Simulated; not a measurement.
# The (100) face of CsCl-type HfRu (6-atom slab): surface electronic structure

How far below the vacuum do the levels of the (100) face of CsCl-type HfRu (6-atom slab) lie, and where along the normal do they sit? Spin–orbit coupling is left out of the bands unless a step names it.

Program: an electronic-structure code. Level of theory: DFT, PBEsol, plane-wave PAW, default files, scalar-relativistic, in the first sound run; inputs show where later runs differ. Results are calculated unless marked as measured.

Report form: the programs' logs are mostly left out.

## (1) Set-up

The structure is cubic, space group Pm-3m (No. 221). The conventional cell has a = 3.233 Å, b = 3.233 Å, c = 3.233 Å, α = 90.00°, β = 90.00°, γ = 90.00°. Hf has 8 Ru at 2.80 Å nearest. Nearest to Ru lie 8 Hf at 2.80 Å. Farther neighbours are not listed.

## (2) The crystal that the slab is cut from

The crystal itself, as given and without relaxation, is the reference for what the surface changes.

File input.yaml:

```yaml
crystal:
  lattice:
    - [3.233, 0.0, 0.0]
    - [0.0, 3.233, 0.0]
    - [0.0, 0.0, 3.233]
  atoms:
    - { symbol: Hf, position: [0.0, 0.0, 0.0] }
    - { symbol: Ru, position: [0.5, 0.5, 0.5] }
kpoints:
  mp_grid: { grid: [8, 8, 8] }
scf:
  occupations: { method: fermi_dirac, width: 0.05 }
  n_extra_bands: 4
hamiltonian:
  xc: pbesol
  pseudopotentials: { kind: paw }
output:
  forces: true
  stress: true
```

The run is started by

```console
> dft run input.yaml --threads 4 --pin off --max-ram 14336MiB --backend cpu --events-out ev --progress --plain --runs-dir out
```

Elapsed: 0.66 s, on 4 threads of Arm Neoverse V2, shared host; peak memory 0.33 GiB.

Numbers from this step:

- free energy: -21416.0244 eV
- energy at zero smearing: -21416.0214 eV
- smearing term TS: 0.006173 eV
- Fermi energy: 22.66 eV
- symmetry operations: 48
- pressure: -4.572 GPa

At this lattice the functional leaves a pressure of -4.6 GPa, which narrows the bands against the functional's own equilibrium.

The run ends at a pressure of -4.57 GPa.

## (3) Relaxation

System of this step: HfRu. The cell holds 6 atoms: 3 Hf and 3 Ru. Its edges and angles: a = 3.233 Å, b = 3.233 Å, c = 22.082 Å, α = 90.0°, β = 90.0°, γ = 90.0°. It derives from HfRu. How the cell was made: stoichiometric; faces unlike. Regions: L1, 1 atom (1 Hf); L2, 1 atom (1 Ru); L3, 1 atom (1 Hf); mid, 1 atom (1 Ru); rest, 2 atoms (1 Hf and 1 Ru). Vacuum lies along c.

Levels and vacuum steps follow bond lengths, so the atoms are relaxed first. 2 atoms are held to stand for the bulk. A dipole correction cancels the field between unlike faces.

File input.yaml:

```yaml
crystal:
  lattice:
    - [3.233, 0.0, 0.0]
    - [0.0, 3.233, 0.0]
    - [0.0, 0.0, 22.0825]
  atoms:
    - { symbol: Hf, position: [1.0, 1.0, 0.683006906] }
    - { symbol: Ru, position: [0.5, 0.5, 0.609804144] }
    - { symbol: Hf, position: [1.0, 1.0, 0.536601381] }
    - { symbol: Ru, position: [0.5, 0.5, 0.463398619] }
    - { symbol: Hf, position: [1.0, 1.0, 0.390195856] }
    - { symbol: Ru, position: [0.5, 0.5, 0.316993094] }
kpoints:
  mp_grid: { grid: [10, 10, 1] }
scf:
  occupations: { method: fermi_dirac, width: 0.05 }
  n_extra_bands: 8
hamiltonian:
  xc: pbesol
  pseudopotentials: { kind: paw }
output:
  forces: true
  write_potential: true
  volumetric_format: []
efield:
  axis: 3
  dipole_correction: true
relax:
  f_tol: 0.03
  max_steps: 45
  constraints: [{ sites: [4, 5] }]
```

Wall time 37 s (4 threads); peak memory 0.77 GiB.

The steps of the relaxation:

| step | energy less that of the first step (eV) | largest force component (eV/Å) |
| --- | --- | --- |
| 1 | 0.0000 | 1.1044 |
| 2 | -0.0523 | 0.8526 |
| 3 | -0.0884 | 0.3510 |
| 4 | -0.0959 | 0.0167 |
| 5 | -0.0959 | 0.0163 |

The run keeps the 8 symmetry operations that it works with, so distortions that break them were not tested.

The atoms that moved most (Å):

| atom | dx | dy | dz | length |
| --- | --- | --- | --- | --- |
| Hf1 | 0.000 | 0.000 | -0.164 | 0.164 |
| Hf3 | 0.000 | 0.000 | -0.053 | 0.053 |
| Ru2 | 0.000 | 0.000 | -0.010 | 0.010 |

The relaxed structure:

```cif
data_structure
_symmetry_space_group_name_H-M 'P 1'
_symmetry_Int_Tables_number 1
_cell_length_a 3.2330
_cell_length_b 3.2330
_cell_length_c 22.0825
_cell_angle_alpha 90.000
_cell_angle_beta 90.000
_cell_angle_gamma 90.000
_cell_volume 230.81
loop_
_atom_site_label
_atom_site_type_symbol
_atom_site_fract_x
_atom_site_fract_y
_atom_site_fract_z
_atom_site_occupancy
Hf1 Hf 0.00000 0.00000 0.67558 1
Ru2 Ru 0.50000 0.50000 0.60934 1
Hf3 Hf 0.00000 0.00000 0.53419 1
Ru4 Ru 0.50000 0.50000 0.46359 1
Hf5 Hf 0.00000 0.00000 0.39020 1
Ru6 Ru 0.50000 0.50000 0.31699 1
```

Numbers from this step:

- free energy: -64243.4896 eV
- energy at zero smearing: -64243.4663 eV
- smearing term TS: 0.04665 eV
- Fermi energy: 7.682 eV
- symmetry operations: 8
- work function, upper face: 4.165 eV
- work function, lower face: 4.132 eV

The relaxation ends 16 meV an atom lower, with a largest force component of 0.016 eV/Å on the free atoms.

## (4) Layer-resolved bands, DOS and potential

The main run: bands along the zone's path, each state's share in the top and middle regions, the DOS and the planar potential.

File input.yaml:

```yaml
crystal:
  lattice:
    - [3.233, 0.0, 0.0]
    - [0.0, 3.233, 0.0]
    - [0.0, 0.0, 22.0825]
  atoms:
    - { symbol: Hf, position: [1.0, 1.0, 0.6755842006] }
    - { symbol: Ru, position: [0.5, 0.5, 0.6093437913] }
    - { symbol: Hf, position: [1.0, 1.0, 0.5341884992] }
    - { symbol: Ru, position: [0.5, 0.5, 0.4635913505] }
    - { symbol: Hf, position: [1.0, 1.0, 0.390195856] }
    - { symbol: Ru, position: [0.5, 0.5, 0.316993094] }
kpoints:
  mp_grid: { grid: [12, 12, 1] }
scf:
  occupations: { method: fermi_dirac, width: 0.05 }
  n_extra_bands: 8
hamiltonian:
  xc: pbesol
  pseudopotentials: { kind: paw }
output:
  forces: true
  write_potential: true
  volumetric_format: []
  dos:
    projected: true
    de: 0.05
    e_range: [-30, 12]
    method: { smearing: { sigma: 0.15, scheme: gaussian } }
  eigenstates:
    kpoints:
      - [0.5, 0.5, 0.0]
      - [0.475, 0.475, 0.0]
      - [0.45, 0.45, 0.0]
      - [0.425, 0.425, 0.0]
      - [0.4, 0.4, 0.0]
      - [0.375, 0.375, 0.0]
      # [... 40 more points ...]
      - [0.5, 0.42857143, 0.0]
      - [0.5, 0.46428571, 0.0]
    e_range: [-8.0, 4.0]
    unfold:
      supercell_matrix: [[1, 0, 0], [0, 1, 0], [0, 0, 1]]
      layers:
        axis: 3
        edges: [0.135854, 0.426893, 0.426993, 0.571666, 0.571766, 0.856723]
efield:
  axis: 3
  dipole_correction: true
```

Wall time 37 s (4 threads); peak memory 1.1 GiB.

This step gave:

* free energy: -64243.5048 eV
* energy at zero smearing: -64243.4896 eV
* smearing term TS: 0.03023 eV
* Fermi energy: 7.696 eV
* zero of energy: Fermi level
* share of occupied states in no projected shell: 0.0058 of the occupied states in the window
* DOS at the Fermi level: 4.047 states/eV/cell
* work function, upper face: 4.132 eV
* work function, lower face: 4.121 eV

A(k,E), total over k along the path and E. Zero: Fermi level.

Values in eV⁻¹, 12 rows by 16 columns, each cell a mean:
```
1.8 2.9 4.0 3.2 2.6 2.7 2.3 2.2 3.1 3.2 3.3 3.9 4.5 4.6 3.4 1.9
4.0 5.1 3.4 3.2 2.7 1.9 2.0 1.9 2.4 2.0 2.4 3.2 3.8 3.9 3.6 3.9
3.8 1.1 2.3 1.2 2.6 4.9 5.8 5.4 3.8 3.5 3.9 3.9 3.7 2.4 2.9 3.9
1.5 2.1 1.2 2.8 2.5 1.9 2.2 2.0 1.9 3.5 3.3 2.8 2.3 3.2 2.7 1.7
5.4 5.9 4.8 4.0 4.7 5.6 5.7 5.9 5.7 4.0 3.7 3.5 4.1 4.8 4.3 5.2
2.7 4.0 6.5 5.9 4.8 3.2 2.2 2.4 3.4 4.5 3.9 3.7 3.4 3.4 4.0 2.6
5.2 4.7 4.7 4.5 2.6 1.4 1.1 1.4 1.7 1.7 2.5 3.0 3.5 4.2 4.8 5.2
1.6 1.7 1.6 2.5 3.6 3.5 3.0 3.1 3.7 2.9 3.0 3.3 3.9 3.8 2.0 1.6
1.6 1.2 1.2 0.9 1.1 1.6 2.7 2.2 1.4 2.2 2.7 2.4 1.6 0.5 1.1 1.6
0.1 0.1 0.1 0.7 0.8 1.2 1.0 1.1 1.0 1.0 0.3 0.2 0.1 0.1 0.1 0.1
0.0 0.0 0.0 0.1 0.9 0.5 0.5 0.3 1.0 0.2 0.1 0.1 0.0 0.0 0.0 0.0
0.0 0.0 0.0 0.0 0.1 0.8 1.1 1.1 0.3 0.0 0.0 0.0 0.0 0.0 0.0 0.0
```
Columns: k along the path (Å⁻¹) from 0 to 3.32; rows upwards: E (eV) from -7.7 to 1.71.

A(k,E), top over k along the path and E. Zero: Fermi level.

Ten even steps from '_' (0.01 eV⁻¹) to '@' (4.49 eV⁻¹), each cell a mean:
```
__..--::==****====----====--::::....::..::::--==----::--..__
____::++==--..____....______..::..--====--::::::::--++::____
..::--++##++++==::____......__..--::....::::------++--::....
--====..__..::--++--..______..::____..::----==++++--::::----
++::____________..==**======++==----::::::::::....::::--==++
....__________________::::::________..::::::::....______....
____..____________________________............____::::..____
====::::........::::::......::::::..............::::------==
::--++::........::--**@@@@@@%%++==--------::::::::..__::--::
____::==--::::::==**--......::++==::::....::::..__..::....__
__....--****++++--..____________::++==--::::::::------::..__
####**++++**==::..____________....__::--============++**####
::::----==++++==::::::..........__....__....::::--++==--::::
______......::==++::..::::::..::::..::----------==--..______
........______..::====------==++++==--........----::::......
::::........__..____..------::____..::----==--..______..::::
____________..__..______________........____________________
______________..__....______....__..________________________
________________..____......________________________________
__________________..________________________________________
____________________..______..______________________________
______________________......________________________________
```
Columns: k along the path (Å⁻¹) from 0 to 3.32; rows upwards: E (eV) from -7.7 to 1.71.

A(k,E), middle over k along the path and E. Zero: Fermi level.

Values in eV⁻¹, 12 rows by 16 columns, each cell a mean:
```
0.30 0.91 1.32 1.00 1.06 0.98 0.83 0.78 1.31 1.16 1.09 0.99 1.21 0.99 0.70 0.32
1.56 1.23 0.56 0.34 0.29 0.28 0.28 0.29 0.44 0.58 0.70 1.06 1.28 1.41 1.39 1.54
1.56 0.20 0.13 0.11 0.19 0.48 0.49 0.54 0.36 0.51 0.94 1.01 0.96 0.49 0.69 1.53
0.48 1.00 0.24 0.32 0.34 0.58 1.15 0.80 0.35 0.70 0.72 0.66 0.55 0.87 0.99 0.54
1.10 1.37 1.15 0.94 2.08 2.64 2.46 2.63 2.54 1.78 1.23 1.01 1.03 1.17 0.95 1.06
1.22 1.73 2.97 2.70 1.30 0.57 0.34 0.40 0.85 1.34 1.37 1.37 1.23 1.39 1.55 1.21
1.83 1.66 1.67 1.74 1.20 0.49 0.27 0.40 0.54 0.68 0.99 1.14 1.46 1.65 1.83 1.84
0.80 0.88 0.71 0.86 1.37 1.57 1.29 1.38 1.63 1.11 1.05 1.24 1.53 1.68 1.00 0.80
0.68 0.51 0.55 0.38 0.28 0.57 1.06 0.84 0.45 0.80 1.22 1.06 0.73 0.20 0.46 0.68
0.04 0.03 0.04 0.35 0.28 0.25 0.20 0.23 0.26 0.51 0.12 0.07 0.04 0.03 0.03 0.04
0.02 0.02 0.02 0.03 0.43 0.21 0.10 0.10 0.49 0.12 0.02 0.02 0.02 0.02 0.02 0.02
0.01 0.01 0.01 0.01 0.03 0.43 0.56 0.54 0.12 0.02 0.01 0.01 0.01 0.01 0.01 0.01
```
Columns: k along the path (Å⁻¹) from 0 to 3.32; rows upwards: E (eV) from -7.7 to 1.71.

A(k,E), bottom over k along the path and E. Zero: Fermi level.

Values in eV⁻¹, 12 rows by 16 columns, each cell a mean:
```
1.28 0.62 0.73 0.37 0.38 0.50 0.34 0.43 0.90 0.78 0.89 1.61 1.83 2.10 1.27 1.31
1.35 2.03 0.65 0.76 0.92 1.14 1.10 1.12 0.97 0.59 0.62 0.54 0.67 0.63 1.11 1.29
0.59 0.62 2.00 0.90 1.47 2.66 3.71 3.13 2.21 2.00 1.87 1.70 1.40 0.82 1.03 0.60
0.39 0.66 0.76 2.29 1.96 1.06 0.57 0.87 1.35 2.23 1.95 1.59 1.30 1.45 0.84 0.42
2.70 2.78 2.96 2.40 1.51 0.73 0.40 0.55 1.36 0.89 1.16 1.40 2.15 2.73 2.40 2.67
1.05 1.11 1.19 1.20 1.53 1.76 1.58 1.60 1.11 1.33 1.30 1.28 1.09 0.93 1.23 1.03
0.89 0.76 0.60 0.38 0.43 0.39 0.57 0.56 0.61 0.39 0.34 0.38 0.43 0.61 0.75 0.89
0.26 0.27 0.29 0.51 0.43 0.58 0.54 0.53 0.51 0.45 0.69 0.82 0.74 0.45 0.30 0.26
0.13 0.09 0.11 0.18 0.33 0.20 0.37 0.29 0.26 0.50 0.30 0.16 0.10 0.04 0.07 0.13
0.02 0.02 0.02 0.08 0.19 0.44 0.36 0.42 0.35 0.11 0.03 0.02 0.02 0.01 0.01 0.02
0.01 0.01 0.01 0.01 0.10 0.08 0.16 0.10 0.12 0.03 0.01 0.01 0.01 0.01 0.01 0.01
0.01 0.01 0.01 0.01 0.01 0.10 0.14 0.13 0.03 0.01 0.01 0.01 0.01 0.01 0.01 0.01
```
Columns: k along the path (Å⁻¹) from 0 to 3.32; rows upwards: E (eV) from -7.7 to 1.71.

Peaks of A(k,E) at the labelled points: for each region the eleven nearest the zero at most, each over 6 % of that point's highest, and the highest may be left out; weight and spread sum the levels within three half widths or 0.3 eV, so near peaks share levels. Peaks of the spectral function, the first 40 of 120 rows:

| point | weight on | E (eV) | A (1/eV) | weight near the peak | rms spread of levels (eV) |
| --- | --- | --- | --- | --- | --- |
| M | total | -2.2 | 5.684 | 4 | 0.105 |
| M | total | -1.96 | 10.67 | 4 | 0.105 |
| M | total | -1.38 | 8.248 | 2 | 0 |
| M | total | -0.22 | 6.169 | 3 | 0.077 |
| M | total | -0.08 | 9.844 | 4 | 0.12 |
| M | total | 0.1 | 6.895 | 4 | 0.129 |
| M | total | 0.22 | 6.169 | 4 | 0.129 |
| M | total | 0.54 | 4.776 | 1 | 0 |
| M | total | 1.02 | 5.389 | 2 | 0.067 |
| M | total | 1.12 | 5.33 | 2 | 0.067 |
| M | top | -4.54 | 1.113 | 0.237 | 0 |
| M | top | -3.76 | 1.753 | 0.384 | 0 |
| M | top | -3.26 | 7.903 | 2.059 | 0.052 |
| M | top | -2.02 | 2.333 | 0.646 | 0.042 |
| M | top | -1.38 | 4.208 | 1.046 | 0 |
| M | top | -0.24 | 4.455 | 1.511 | 0.078 |
| M | top | -0.1 | 3.089 | 1.514 | 0.079 |
| M | top | 0.22 | 2.854 | 1.165 | 0.152 |
| M | top | 0.54 | 1.31 | 0.262 | 0 |
| M | middle | -3.76 | 2.103 | 0.492 | 0 |
| M | middle | -3.26 | 2.575 | 2.095 | 0.113 |
| M | middle | -3 | 6.573 | 2.095 | 0.113 |
| M | middle | -2.02 | 2.071 | 0.712 | 0.086 |
| M | middle | -1.38 | 1.957 | 0.472 | 0 |
| M | middle | -0.08 | 4.564 | 1.952 | 0.09 |
| M | middle | 0.1 | 4.886 | 2.146 | 0.105 |
| M | middle | 0.54 | 2.362 | 0.522 | 0 |
| M | middle | 1 | 1.218 | 0.273 | 0.005 |
| M | bottom | -3.28 | 2.235 | 0.843 | 0.136 |
| M | bottom | -3 | 1.531 | 0.843 | 0.136 |
| M | bottom | -2.2 | 4.21 | 2.642 | 0.119 |
| M | bottom | -1.96 | 6.987 | 2.642 | 0.119 |
| M | bottom | -1.38 | 2.08 | 0.481 | 0 |
| M | bottom | -0.08 | 2.191 | 0.533 | 0.026 |
| M | bottom | 0.22 | 0.896 | 0.687 | 0.129 |
| M | bottom | 0.54 | 1.102 | 0.215 | 0 |
| M | bottom | 1.02 | 4.076 | 1.723 | 0.066 |
| M | bottom | 1.14 | 4.765 | 1.723 | 0.066 |
| Γ | total | -1.9 | 9.747 | 5 | 0.132 |
| Γ | total | -1.8 | 7.952 | 5 | 0.132 |

The DOS has structure finer than the step of the table below, so its rows give means over 2 eV, whole bins alone (the curve runs from -30.0 to 1.43 eV). Peaks (eV: height): total -12.5: 46.9, -11.8: 51.1, -11.5: 50.2, -1.9: 10.8; Hf 4f -12.5: 46.9, -11.8: 51.0, -11.5: 50.1; Ru 4d -3.8: 5.01, -3.0: 7.32, -1.9: 7.55, -0.7: 6.66; Hf 5d -3.9: 2.20, -3.0: 2.64, -0.2: 2.43, 0.8: 3.80; Hf 6s -4.6: 1.11, -3.9: 0.786, -1.6: 0.481, 1.1: 0.382.

* holds the states left over by the projection beside any projected weight of its own, shared among the starred shells. Table of DOS by E, zero at the Fermi level; means over each step; 7 of 9 lines; values in states/eV/cell:

| E (eV) | total | Hf 4f | Ru 4d | Hf 5d | Hf 6s | Ru 5s | Hf 6p* |
| --- | --- | --- | --- | --- | --- | --- | --- |
| -14 | 0 | 0 | 0 | 0 | 0 | 0 | 0 |
| -12 | 21.0 | 21.0 | 0.0130 | 0.00387 | 8.4e-4 | 0.00134 | 5.4e-4 |
| -10 | 0.00118 | 0.00118 | 0 | 0 | 0 | 0 | 0 |
| -8 | 0.0666 | 0 | 2.7e-4 | 3.1e-4 | 0.0344 | 0.0308 | 6.8e-4 |
| -6 | 0.771 | 2.0e-4 | 0.0920 | 0.0769 | 0.320 | 0.263 | 0.0138 |
| -4 | 5.88 | 0.00561 | 3.32 | 1.58 | 0.552 | 0.339 | 0.0575 |
| -2 | 8.29 | 0.00729 | 5.61 | 1.91 | 0.236 | 0.336 | 0.111 |
| 0 | 5.98 | 0.00263 | 3.30 | 1.95 | 0.226 | 0.303 | 0.103 |

Sums over each group's atoms; a table of it gives point samples, which can step over narrow peaks. DOS of the group against E, zero at the Fermi level; 7 of 18 lines; values in states/eV:

| E (eV) | layer 1: Hf 4f | other layers: Hf 4f | layer 3: Hf 4f | other layers: Ru 4d | layer 2: Ru 4d | middle: Ru 4d | layer 1: Hf 5d |
| --- | --- | --- | --- | --- | --- | --- | --- |
| -14 | 0 | 0 | 0 | 0 | 0 | 0 | 0 |
| -13 | 0.00650 | 0 | 0 | 0 | 0 | 0 | 0 |
| -12 | 0.680 | 0.0152 | 14.7 | 1.0e-5 | 0.00529 | 0.00612 | 8.3e-4 |
| -11 | 0 | 0.472 | 1.8e-4 | 1.3e-4 | 0 | 1.6e-4 | 0 |
| -10 | 0 | 0 | 0 | 0 | 0 | 0 | 0 |
| -9 | 0 | 0 | 0 | 0 | 0 | 0 | 0 |
| -8 | 0 | 0 | 0 | 0 | 0 | 0 | 0 |
| -7 | 0 | 0 | 0 | 4.5e-4 | 0.00119 | 6.6e-4 | 0.00156 |
| -6 | 0 | 0 | 0 | 0.00234 | 0.0128 | 0.00796 | 0.0116 |
| -5 | 7.7e-4 | 4.0e-4 | 4.6e-4 | 0.0260 | 0.587 | 0.332 | 0.156 |
| -4 | 0.00214 | 0.00206 | 0.00436 | 0.194 | 1.88 | 1.84 | 0.576 |
| -3 | 0.00246 | 0.00190 | 0.00248 | 0.630 | 3.22 | 2.59 | 0.742 |
| -2 | 0.00213 | 0.00358 | 0.00459 | 2.39 | 2.26 | 2.65 | 0.534 |
| -1 | 2.1e-4 | 0.00169 | 6.0e-4 | 2.10 | 0.213 | 0.511 | 0.281 |
| 0 | 5.3e-4 | 6.8e-4 | 6.7e-4 | 1.11 | 0.589 | 0.309 | 1.46 |
| 1 | 7.1e-4 | 5.1e-4 | 6.2e-4 | 0.656 | 0.721 | 0.795 | 1.71 |

This run's widths, added to any smearing of the DOS itself: Gaussian 0.6 eV, Lorentzian 0.1 eV plus 0.05 an eV of depth. The intensity by binding energy, zero at the Fermi level; values in % of the maximum within 13 eV:

| binding energy (eV) | 21.2 eV | 150 eV | 250 eV | 1486.7 eV | 9251.7 eV |
| --- | --- | --- | --- | --- | --- |
| -1 | 1.61 | 0.166 | 0.193 | 0.255 | 0.720 |
| 0 | 33.6 | 0.622 | 0.879 | 2.23 | 12.0 |
| 1 | 49.7 | 1.06 | 1.83 | 4.04 | 18.7 |
| 2 | 98.7 | 2.29 | 3.93 | 7.34 | 31.2 |
| 3 | 96.8 | 2.38 | 3.92 | 6.75 | 28.0 |
| 4 | 71.9 | 1.91 | 2.90 | 5.08 | 26.7 |
| 5 | 27.2 | 1.10 | 1.42 | 2.33 | 15.8 |
| 6 | 3.91 | 0.773 | 0.827 | 1.04 | 6.53 |
| 7 | 1.33 | 0.976 | 1.03 | 1.14 | 3.73 |
| 8 | 0.690 | 1.46 | 1.55 | 1.64 | 2.25 |
| 9 | 0.444 | 2.59 | 2.77 | 2.97 | 3.22 |
| 10 | 0.314 | 6.15 | 6.69 | 7.42 | 7.70 |
| 11 | - | 31.3 | 35.6 | 42.9 | 45.0 |
| 12 | - | 95.0 | 98.3 | 97.6 | 94.5 |
| 13 | - | 44.5 | 43.1 | 36.7 | 33.3 |
| 14 | - | 7.71 | 7.65 | 6.92 | 6.54 |
| 15 | - | 3.02 | 3.03 | 2.83 | 2.77 |
| 16 | - | 1.62 | 1.64 | 1.55 | 1.57 |
| 17 | - | 1.01 | 1.03 | 0.984 | 1.04 |
| 18 | - | 0.691 | 0.704 | 0.681 | 0.767 |
| 19 | - | 0.503 | 0.514 | 0.500 | 0.609 |
| 20 | - | 0.383 | 0.392 | 0.384 | 0.519 |
| 21 | - | 0.301 | 0.308 | 0.305 | 0.473 |
| 22 | - | 0.243 | 0.249 | 0.249 | 0.461 |
| 23 | - | 0.201 | 0.206 | 0.208 | 0.484 |
| 24 | - | 0.169 | 0.173 | 0.179 | 0.552 |
| 25 | - | 0.144 | 0.148 | 0.158 | 0.692 |
| 26 | - | 0.125 | 0.128 | 0.145 | 0.973 |
| 27 | - | 0.110 | 0.113 | 0.145 | 1.59 |
| 28 | - | 0.101 | 0.103 | 0.174 | 3.26 |
| 29 | - | 0.103 | 0.104 | 0.313 | 9.33 |

Maxima picked by a test of local sharpness, so broad peaks and shoulders can be missing; peaks within 0.45 eV of a curve's cut are left out. Valence peaks, by row:

| photon energy (eV) | binding energy (eV) | height (% of the maximum within 13 eV) | main shell | its share (%) |
| --- | --- | --- | --- | --- |
| 21.2 | 2.8 | 100 | Ru 4d | 63.8 |
| 21.2 | 2.15 | 99.62 | Ru 4d | 65.28 |
| 21.2 | 0.5 | 54.6 | Ru 4d | 55.04 |
| 150 | 12.25 | 100 | Hf 4f | 99.99 |
| 250 | 12.2 | 100 | Hf 4f | 99.99 |
| 1487 | 11.8 | 100 | Hf 4f | 99.97 |
| 9252 | 11.75 | 100 | Hf 4f | 99.8 |
| 9252 | 3.95 | 26.75 | Hf 5d | 43.95 |
| 9252 | 1.95 | 31.28 | Hf 5d | 44.7 |
| 9252 | 0.5 | 19.78 | Hf 5d | 44.35 |

(Part 1 of 2 ends here.)

[Logs are printed without paths, hosts, clocks, repeated set-up lines and the standing remarks that a program may print on its own settings, such as how far it seeks lower states.]

[Hosts, paths, dates, database ids (printed as entryN), source tags and the programs' standing remarks are cut or masked in the printed files.]

[Maps of the electrostatic potential energy from the program leave out the sawtooth potential of an applied field or a dipole correction, so their vacuum need not be flat; work functions include it.]
